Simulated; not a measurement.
The crystal is CdPS3 (C2/m).

```cif
data_structure
_symmetry_space_group_name_H-M 'P 1'
_symmetry_Int_Tables_number 1
_cell_length_a 6.1129
_cell_length_b 6.1129
_cell_length_c 6.7145
_cell_angle_alpha 98.568
_cell_angle_beta 98.568
_cell_angle_gamma 120.008
_cell_volume 207.40
loop_
_atom_site_label
_atom_site_type_symbol
_atom_site_fract_x
_atom_site_fract_y
_atom_site_fract_z
_atom_site_occupancy
Cd1 Cd 0.33227 0.66773 0.00000 1
Cd2 Cd 0.66773 0.33227 0.00000 1
P3 P 0.05668 0.05668 0.17393 1
P4 P 0.94332 0.94332 0.82607 1
S5 S 0.40365 0.08520 0.26280 1
S6 S 0.91480 0.59635 0.73720 1
S7 S 0.23492 0.23492 0.74086 1
S8 S 0.76508 0.76508 0.25914 1
S9 S 0.59635 0.91480 0.73720 1
S10 S 0.08520 0.40365 0.26280 1
```

The structure was relaxed with LDA. The runs that relaxed it are not among those shown.

Gaps computed with an electronic-structure code without a self-energy: LDA 1.78 eV, LDA+SOC 1.78 eV and HSE06 3.13 eV.

**Question.** What gap should G0W0 on LDA give (4×4×2 mesh, 865 empty bands, screening to 150 eV, PAW set soft_1 files)?

About 3.01 eV: on its mesh the run moves the gap from 1.78 eV by +1.23 eV. Among the scalar-relativistic levels given, HSE06 is nearest (+0.12 eV). Bands and cutoff are finite, so the gap is not at the basis limit. The miss can reach some tenths of an eV and take either sign; the mesh is an error of its own. The 4×4×2 mesh is coarse for this cell (its supercell is 13 Å along the shortest edge). The RPA ε∞ on it, from the LDA start, is 4.99 and 7.27; such meshes misread the long-range screening, most where the gap is narrow. The many-body steps are scalar-relativistic: spin-orbit coupling is not in them.

Wall times in the study that this comes from, which may hold more runs than are used here (CdPS3, 10 atoms, cutoff 420 eV), all on 1 × NVIDIA GB200 (shared by up to 2 runs) with 24 threads of Arm Neoverse V2, shared host:

| run | level | k-mesh | empty bands | screening cutoff | frequencies | wall time |
| --- | --- | --- | --- | --- | --- | --- |
| SCF and bands | LDA | 4×4×4 | – | – | – | 3.2 s |
| G0W0 | LDA | 4×4×2 | 865 | 150 eV | contour deformation | 22 s |
| SCF and bands | HSE06 | 4×4×2 | – | – | – | 7.9 s |
| SCF and bands | LDA, spin-orbit | 4×4×4 | – | – | – | 4 s |

[Paths, hosts, dates, memory and timing lines, banners, echoed tables and standing remarks are left out of the program output.]

[Logs are printed without paths, hosts, clocks, repeated set-up lines and the standing remarks that a program may print on its own settings, such as how far it seeks lower states.]

[Runs of the session that timed out or met a known fault of the program may be left out.]

[Cells called generated may have been cut or substituted from an entry of the Crystallography Open Database or the Materials Project.]

[Hosts, paths, dates, database ids (printed as entryN), source tags and the programs' standing remarks are cut or masked in the printed files.]
